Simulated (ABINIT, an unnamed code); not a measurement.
# InAs (F-43m): phonons by linear response

How does InAs (F-43m) vibrate, and is this structure a minimum?

Calculated with ABINIT 10.8.3; DFT LDA, scalar-relativistic, plane waves, HGH norm-conserving pseudopotentials.

The database entry behind the starting cell differs from later determinations by our own check (about 0.4 % short), so it need not match the best structure at ambient conditions.

### Step 1. Set-up

It takes space group F-43m (No. 216, cubic). Conventional cell: a = 6.036 Å, b = 6.036 Å, c = 6.036 Å, α = 90.00°, β = 90.00°, γ = 90.00°. Nearest to In lie 4 As at 2.61 Å. Nearest to As lie 4 In at 2.61 Å. Farther neighbours are not listed.

Structure file:

```cif
data_structure
_symmetry_space_group_name_H-M 'P 1'
_symmetry_Int_Tables_number 1
_cell_length_a 4.2681
_cell_length_b 4.2681
_cell_length_c 4.2681
_cell_angle_alpha 60.000
_cell_angle_beta 60.000
_cell_angle_gamma 60.000
_cell_volume 54.98
loop_
_atom_site_label
_atom_site_type_symbol
_atom_site_fract_x
_atom_site_fract_y
_atom_site_fract_z
_atom_site_occupancy
In1 In 0.00000 0.00000 0.00000 1
As2 As 0.25000 0.25000 0.25000 1
```

### Step 2. A probe with smearing

A first run with smearing and empty bands tells whether the crystal has a gap, which decides between fixed occupations and smearing later on.

File probe.abi:

```
# ground state
tolvrs 1.0d-08
prtden 1
prtwf 1

# basis, mesh and filling
ecut 20.0
ixc 7
ngkpt 6 6 6
nshiftk 1
shiftk 0.0 0.0 0.0
istwfk *1
occopt 7
tsmear 0.005
nband 9
nstep 100
diemac 9.0
prtebands 0
prtgsr 0
useylm 1

# cell and atoms
acell 3*1.0 Angstrom
rprim 
    -3.018 0.0 3.018
    0.0 3.018 3.018
    -3.018 3.018 0.0
ntypat 2
znucl 49 33
natom 2
typat 1 2
xred 
    0.0 0.0 0.0
    0.25 0.25 0.25
pp_dirpath "./pseudo"
pseudos "In.hgh, As.hgh"
```

Command:

```
$ OMP_NUM_THREADS=1 mpirun -n 4 abinit probe.abi > probe.log
```

Numbers of over 12 decimals in the logs are rounded to 6 here.

probe.abo, the main output file:

```text
[banners, grids, parts of the stress and lines that vanish by symmetry left out]
- input  file    -> probe.abi
- output file    -> probe.abo
- root for input  files -> probei
[...]
Symmetries : space group F-4 3 m (#216); Bravais cF (face-center cubic)
[...]
mpw =        1600          nfft =       46656          nkpt =          16
[...]
== DATASET  1 ==================================================================
[...]
cutoff_energies: {ecut:  20.0, pawecutdg:  -1.0, }
[...]
Exchange-correlation functional for the present dataset will be:
  LDA: Perdew-Wang 92 LSD fit to Ceperley-Alder data - ixc=7
[...]
ETOT  1  -8.448062    -8.448E+00 1.344E-02 4.423E+01
 ETOT  2  -8.457280    -9.218E-03 9.265E-05 3.580E+00
 ETOT  3  -8.457636    -3.564E-04 2.613E-05 2.293E-01
 ETOT  4  -8.457669    -3.311E-05 2.066E-06 7.067E-03
 ETOT  5  -8.457670    -5.984E-07 2.279E-06 4.924E-05
 ETOT  6  -8.457670    -3.638E-09 4.333E-07 1.786E-07
 ETOT  7  -8.457670    -1.208E-11 2.641E-06 4.033E-09
 At SCF step    7       vres2   =  4.03E-09 < tolvrs=  1.00E-08 =>converged.
[...]
sigma(1 1)=  1.11484845E-04  sigma(3 2)=  0.00000000E+00
  sigma(2 2)=  1.11484845E-04  sigma(3 1)=  0.00000000E+00
  sigma(3 3)=  1.11484845E-04  sigma(2 1)=  0.00000000E+00
[...]
convergence: {deltae: -1.208E-11, res2:  4.033E-09, residm:  2.641E-06, diffor: null, }
etotal    :  -8.45767009E+00
[...]
sigma(1 1)=  1.11484845E-04  sigma(3 2)=  0.00000000E+00
  sigma(2 2)=  1.11484845E-04  sigma(3 1)=  0.00000000E+00
  sigma(3 3)=  1.11484845E-04  sigma(2 1)=  0.00000000E+00
[...]
- sigma(1 1)=  3.27999738E+00  sigma(3 2)=  0.00000000E+00
- sigma(2 2)=  3.27999738E+00  sigma(3 1)=  0.00000000E+00
- sigma(3 3)=  3.27999738E+00  sigma(2 1)=  0.00000000E+00
[...]
fcart     -0.0000000000E+00 -0.0000000000E+00 -0.0000000000E+00
           strten      1.1148484506E-04  1.1148484506E-04  1.1148484506E-04
================================================================================

[key lines of the parts left out:]
pressure_GPa:  -3.2800E+00
```

It took 2.2 s on 4 MPI ranks of Arm Neoverse V1, shared host.

This step gave:

```
volume per atom   : 27.49 Å³
pressure          : -3.280 GPa
gap on the k-mesh : 0 eV
```

No gap opens on this mesh, so smearing is kept; the printed pressure holds the stress of the finite basis too.

### Step 3. Relaxing the cell and atoms

The harmonic expansion needs vanishing forces, and a free crystal bears no stress, so cell and atoms are brought to rest. Stress is more sensitive to the basis than forces are: the last 3 Ha under the cutoff are smoothed with ecutsm, and the cutoff is raised above that of the later runs.

File relax.abi:

```
# relaxation
ionmov 2
optcell 2
dilatmx 1.08
ntime 40
tolmxf 1.0d-05
tolvrs 1.0d-14
prtwf 0
prtden 0
chksymtnons 0

# basis, mesh and filling
ecut 26.0
ecutsm 3.0
ixc 7
ngkpt 10 10 10
nshiftk 1
shiftk 0.0 0.0 0.0
istwfk *1
occopt 7
tsmear 0.01
nband 9
nstep 100
diemac 1000000.0
prtebands 0
prtgsr 0
useylm 1

# cell and atoms
acell 3*1.0 Angstrom
rprim 
    -3.018 0.0 3.018
    0.0 3.018 3.018
    -3.018 3.018 0.0
ntypat 2
znucl 49 33
natom 2
typat 1 2
xred 
    0.0 0.0 0.0
    0.25 0.25 0.25
pp_dirpath "./pseudo"
pseudos "In.hgh, As.hgh"
```

Command:

```
$ OMP_NUM_THREADS=1 mpirun -n 4 abinit relax.abi > relax.log
```

relax.abo, the main output file:

```text
[banners, grids, parts of the stress and lines that vanish by symmetry left out]
- input  file    -> relax.abi
- output file    -> relax.abo
- root for input  files -> relaxi
[...]
Symmetries : space group F-4 3 m (#216); Bravais cF (face-center cubic)
[...]
mpw =        2986          nfft =       64000          nkpt =          47
[...]
== DATASET  1 ==================================================================
[...]
cutoff_energies: {ecut:  26.0, pawecutdg:  -1.0, }
[...]
Exchange-correlation functional for the present dataset will be:
  LDA: Perdew-Wang 92 LSD fit to Ceperley-Alder data - ixc=7
[...]
ETOT  1  -8.447137    -8.447E+00 1.602E-02 6.183E+01
 ETOT  2  -8.458508    -1.137E-02 3.227E-04 6.477E+00
 ETOT  3  -8.458959    -4.511E-04 9.255E-05 4.625E-01
 ETOT  4  -8.458995    -3.603E-05 3.203E-05 1.814E-02
 ETOT  5  -8.458996    -1.081E-06 4.495E-06 1.565E-04
[...]
At SCF step   11       vres2   =  8.65E-16 < tolvrs=  1.00E-14 =>converged.
[...]
sigma(1 1)=  1.07224243E-04  sigma(3 2)=  0.00000000E+00
  sigma(2 2)=  1.07224243E-04  sigma(3 1)=  0.00000000E+00
  sigma(3 3)=  1.07224243E-04  sigma(2 1)=  0.00000000E+00
[...]
convergence: {deltae: -4.690E-13, res2:  8.648E-16, residm:  6.178E-09, diffor: null, }
etotal    :  -8.45899601E+00
[...]
ETOT  1  -8.459307    -8.459E+00 8.953E-01 3.176E-01
[...]
At SCF step    9       vres2   =  1.82E-15 < tolvrs=  1.00E-14 =>converged.
[...]
sigma(1 1)=  9.14658615E-05  sigma(3 2)=  0.00000000E+00
  sigma(2 2)=  9.14658615E-05  sigma(3 1)=  0.00000000E+00
  sigma(3 3)=  9.14658615E-05  sigma(2 1)=  0.00000000E+00
[...]
convergence: {deltae:  9.059E-14, res2:  1.821E-15, residm:  3.550E-12, diffor: null, }
etotal    :  -8.45935082E+00
[...]
ETOT  1  -8.458999    -8.459E+00 9.489E-04 8.811E+00
[...]
At SCF step   10       vres2   =  1.62E-16 < tolvrs=  1.00E-14 =>converged.
[...]
sigma(1 1)= -9.33868126E-06  sigma(3 2)=  0.00000000E+00
  sigma(2 2)= -9.33868126E-06  sigma(3 1)=  0.00000000E+00
  sigma(3 3)= -9.33868126E-06  sigma(2 1)=  0.00000000E+00
[...]
convergence: {deltae:  1.492E-13, res2:  1.621E-16, residm:  4.160E-14, diffor: null, }
etotal    :  -8.46018008E+00
[...]
ETOT  1  -8.460178    -8.460E+00 1.357E-08 7.105E-02
[...]
At SCF step    9       vres2   =  4.22E-16 < tolvrs=  1.00E-14 =>converged.
[...]
sigma(1 1)=  6.65204475E-07  sigma(3 2)=  0.00000000E+00
  sigma(2 2)=  6.65204475E-07  sigma(3 1)=  0.00000000E+00
  sigma(3 3)=  6.65204475E-07  sigma(2 1)=  0.00000000E+00
[...]
convergence: {deltae:  7.105E-15, res2:  4.221E-16, residm:  1.260E-14, diffor: null, }
etotal    :  -8.46018721E+00
[...]
ETOT  1  -8.460187    -8.460E+00 1.170E-09 3.161E-04
[...]
ETOT  7  -8.460187    -6.040E-14 4.471E-15 4.395E-14
 ETOT  8  -8.460187    -2.682E-13 8.461E-17 1.862E-16
 At SCF step    8       vres2   =  1.86E-16 < tolvrs=  1.00E-14 =>converged.
[...]
sigma(1 1)=  4.24710697E-09  sigma(3 2)=  0.00000000E+00
  sigma(2 2)=  4.24710697E-09  sigma(3 1)=  0.00000000E+00
  sigma(3 3)=  4.24710697E-09  sigma(2 1)=  0.00000000E+00
[...]
convergence: {deltae: -2.682E-13, res2:  1.862E-16, residm:  8.461E-17, diffor: null, }
etotal    :  -8.46018725E+00
[...]
At Broyd/MD step   5, gradients are converged :
[...]
sigma(1 1)=  4.24710697E-09  sigma(3 2)=  0.00000000E+00
  sigma(2 2)=  4.24710697E-09  sigma(3 1)=  0.00000000E+00
  sigma(3 3)=  4.24710697E-09  sigma(2 1)=  0.00000000E+00
[...]
- sigma(1 1)=  1.24954201E-04  sigma(3 2)=  0.00000000E+00
- sigma(2 2)=  1.24954201E-04  sigma(3 1)=  0.00000000E+00
- sigma(3 3)=  1.24954201E-04  sigma(2 1)=  0.00000000E+00
[...]
fcart     -0.0000000000E+00 -0.0000000000E+00 -0.0000000000E+00
           strten      4.2471069660E-09  4.2471069660E-09  4.2471069656E-09
================================================================================

[key lines of the parts left out:]
pressure_GPa:  -1.2495E-04
Total energy (etotal) [Ha]= -8.46018724807618E+00
```

Run time: 45 s. Hardware: 4 MPI ranks.

Relaxation path:

```csv
step,energy less that of the first step (eV),largest force (eV/Å),volume (Å³)
1,0.0000,0.0000,54.98
2,-0.0097,0.0000,54.45
3,-0.0322,0.0000,51.63
4,-0.0324,0.0000,51.87
5,-0.0324,0.0000,51.86
```

| conventional cell, symmetrised | before | after | change |
| --- | --- | --- | --- |
| a (Å) | 6.036 | 5.920 | -1.9 % |
| b (Å) | 6.036 | 5.920 | -1.9 % |
| c (Å) | 6.036 | 5.920 | -1.9 % |
| volume (Å³/atom) | 27.49 | 25.93 | -5.7 % |

The relaxed structure:

```xyz
2
Lattice="-2.9598 0.0000 2.9598 0.0000 2.9598 2.9598 -2.9598 2.9598 0.0000" Properties=species:S:1:pos:R:3 pbc="T T T"
In    0.0000    0.0000    0.0000
As   -1.4799    1.4799    1.4799
```

This step gave:

| Property | Result |
| --- | --- |
| volume per atom | 25.93 Å³ |
| pressure | -1.25e-4 GPa |
| gap on the k-mesh | 0.2122 eV |

The volume changes by -5.7 % in this run and stands -5.7 % from the first cell.

### Step 4. Self-consistent run for the response

The response is built on these wavefunctions, so the potential is converged far more tightly than an energy would need. Smearing stays on, as the first look found no gap above 0.3 eV.

File gs.abi:

```
# ground state
tolvrs 1.0d-16
prtden 1
prtwf 1

# basis, mesh and filling
ecut 20.0
ixc 7
ngkpt 10 10 10
nshiftk 1
shiftk 0.0 0.0 0.0
istwfk *1
occopt 7
tsmear 0.01
nband 9
nstep 100
diemac 1000000.0
prtebands 0
prtgsr 0
useylm 1

# cell and atoms
acell 3*1.0 Angstrom
rprim 
    -2.959790449 0.0 2.959790449
    0.0 2.959790449 2.959790449
    -2.959790449 2.959790449 0.0
ntypat 2
znucl 49 33
natom 2
typat 1 2
xred 
    0.0 0.0 0.0
    0.25 0.25 0.25
pp_dirpath "./pseudo"
pseudos "In.hgh, As.hgh"
```

Command:

```
$ OMP_NUM_THREADS=1 mpirun -n 4 abinit gs.abi > gs.log
```

gs.abo, the main output file:

```text
[banners, grids, parts of the stress and lines that vanish by symmetry left out]
- input  file    -> gs.abi
- output file    -> gs.abo
- root for input  files -> gsi
[...]
Symmetries : space group F-4 3 m (#216); Bravais cF (face-center cubic)
[...]
mpw =        1524          nfft =       32768          nkpt =          47
[...]
== DATASET  1 ==================================================================
[...]
cutoff_energies: {ecut:  20.0, pawecutdg:  -1.0, }
[...]
Exchange-correlation functional for the present dataset will be:
  LDA: Perdew-Wang 92 LSD fit to Ceperley-Alder data - ixc=7
[...]
ETOT  1  -8.450202    -8.450E+00 1.769E-02 3.150E+01
 ETOT  2  -8.459096    -8.894E-03 2.598E-04 3.345E+00
 ETOT  3  -8.459534    -4.388E-04 3.323E-05 1.796E-01
 ETOT  4  -8.459561    -2.622E-05 1.059E-05 6.621E-03
 ETOT  5  -8.459561    -7.759E-07 3.566E-07 6.067E-05
[...]
ETOT 11  -8.459561     1.954E-13 8.093E-11 2.018E-16
 ETOT 12  -8.459561    -6.573E-14 8.932E-11 1.218E-18
 At SCF step   12       vres2   =  1.22E-18 < tolvrs=  1.00E-16 =>converged.
[...]
sigma(1 1)=  7.39890540E-06  sigma(3 2)=  0.00000000E+00
  sigma(2 2)=  7.39890540E-06  sigma(3 1)=  0.00000000E+00
  sigma(3 3)=  7.39890540E-06  sigma(2 1)=  0.00000000E+00
[...]
convergence: {deltae: -6.573E-14, res2:  1.218E-18, residm:  8.932E-11, diffor: null, }
etotal    :  -8.45956142E+00
[...]
sigma(1 1)=  7.39890540E-06  sigma(3 2)=  0.00000000E+00
  sigma(2 2)=  7.39890540E-06  sigma(3 1)=  0.00000000E+00
  sigma(3 3)=  7.39890540E-06  sigma(2 1)=  0.00000000E+00
[...]
- sigma(1 1)=  2.17683312E-01  sigma(3 2)=  0.00000000E+00
- sigma(2 2)=  2.17683312E-01  sigma(3 1)=  0.00000000E+00
- sigma(3 3)=  2.17683312E-01  sigma(2 1)=  0.00000000E+00
[...]
fcart     -0.0000000000E+00 -0.0000000000E+00 -0.0000000000E+00
           strten      7.3989053976E-06  7.3989053976E-06  7.3989053976E-06
================================================================================

[key lines of the parts left out:]
pressure_GPa:  -2.1768E-01
```

Wall time 4.7 s (4 MPI ranks).

This step gave:

```yaml
pressure: -0.2177 GPa
gap_on_the_k_mesh: 0.2161 eV
```

The cell stands at -0.22 GPa: the relaxation ran with a smoothed and higher cutoff, and the difference is a stress of the finite basis.

(Part 1 of 4 ends here.)

[Host names and launcher messages were left out of these logs when they were recorded.]

[Logs are printed without paths, hosts, clocks, repeated set-up lines and the standing remarks that a program may print on its own settings, such as how far it seeks lower states.]

[Hosts, paths, dates, database ids (printed as entryN), source tags and the programs' standing remarks are cut or masked in the printed files.]
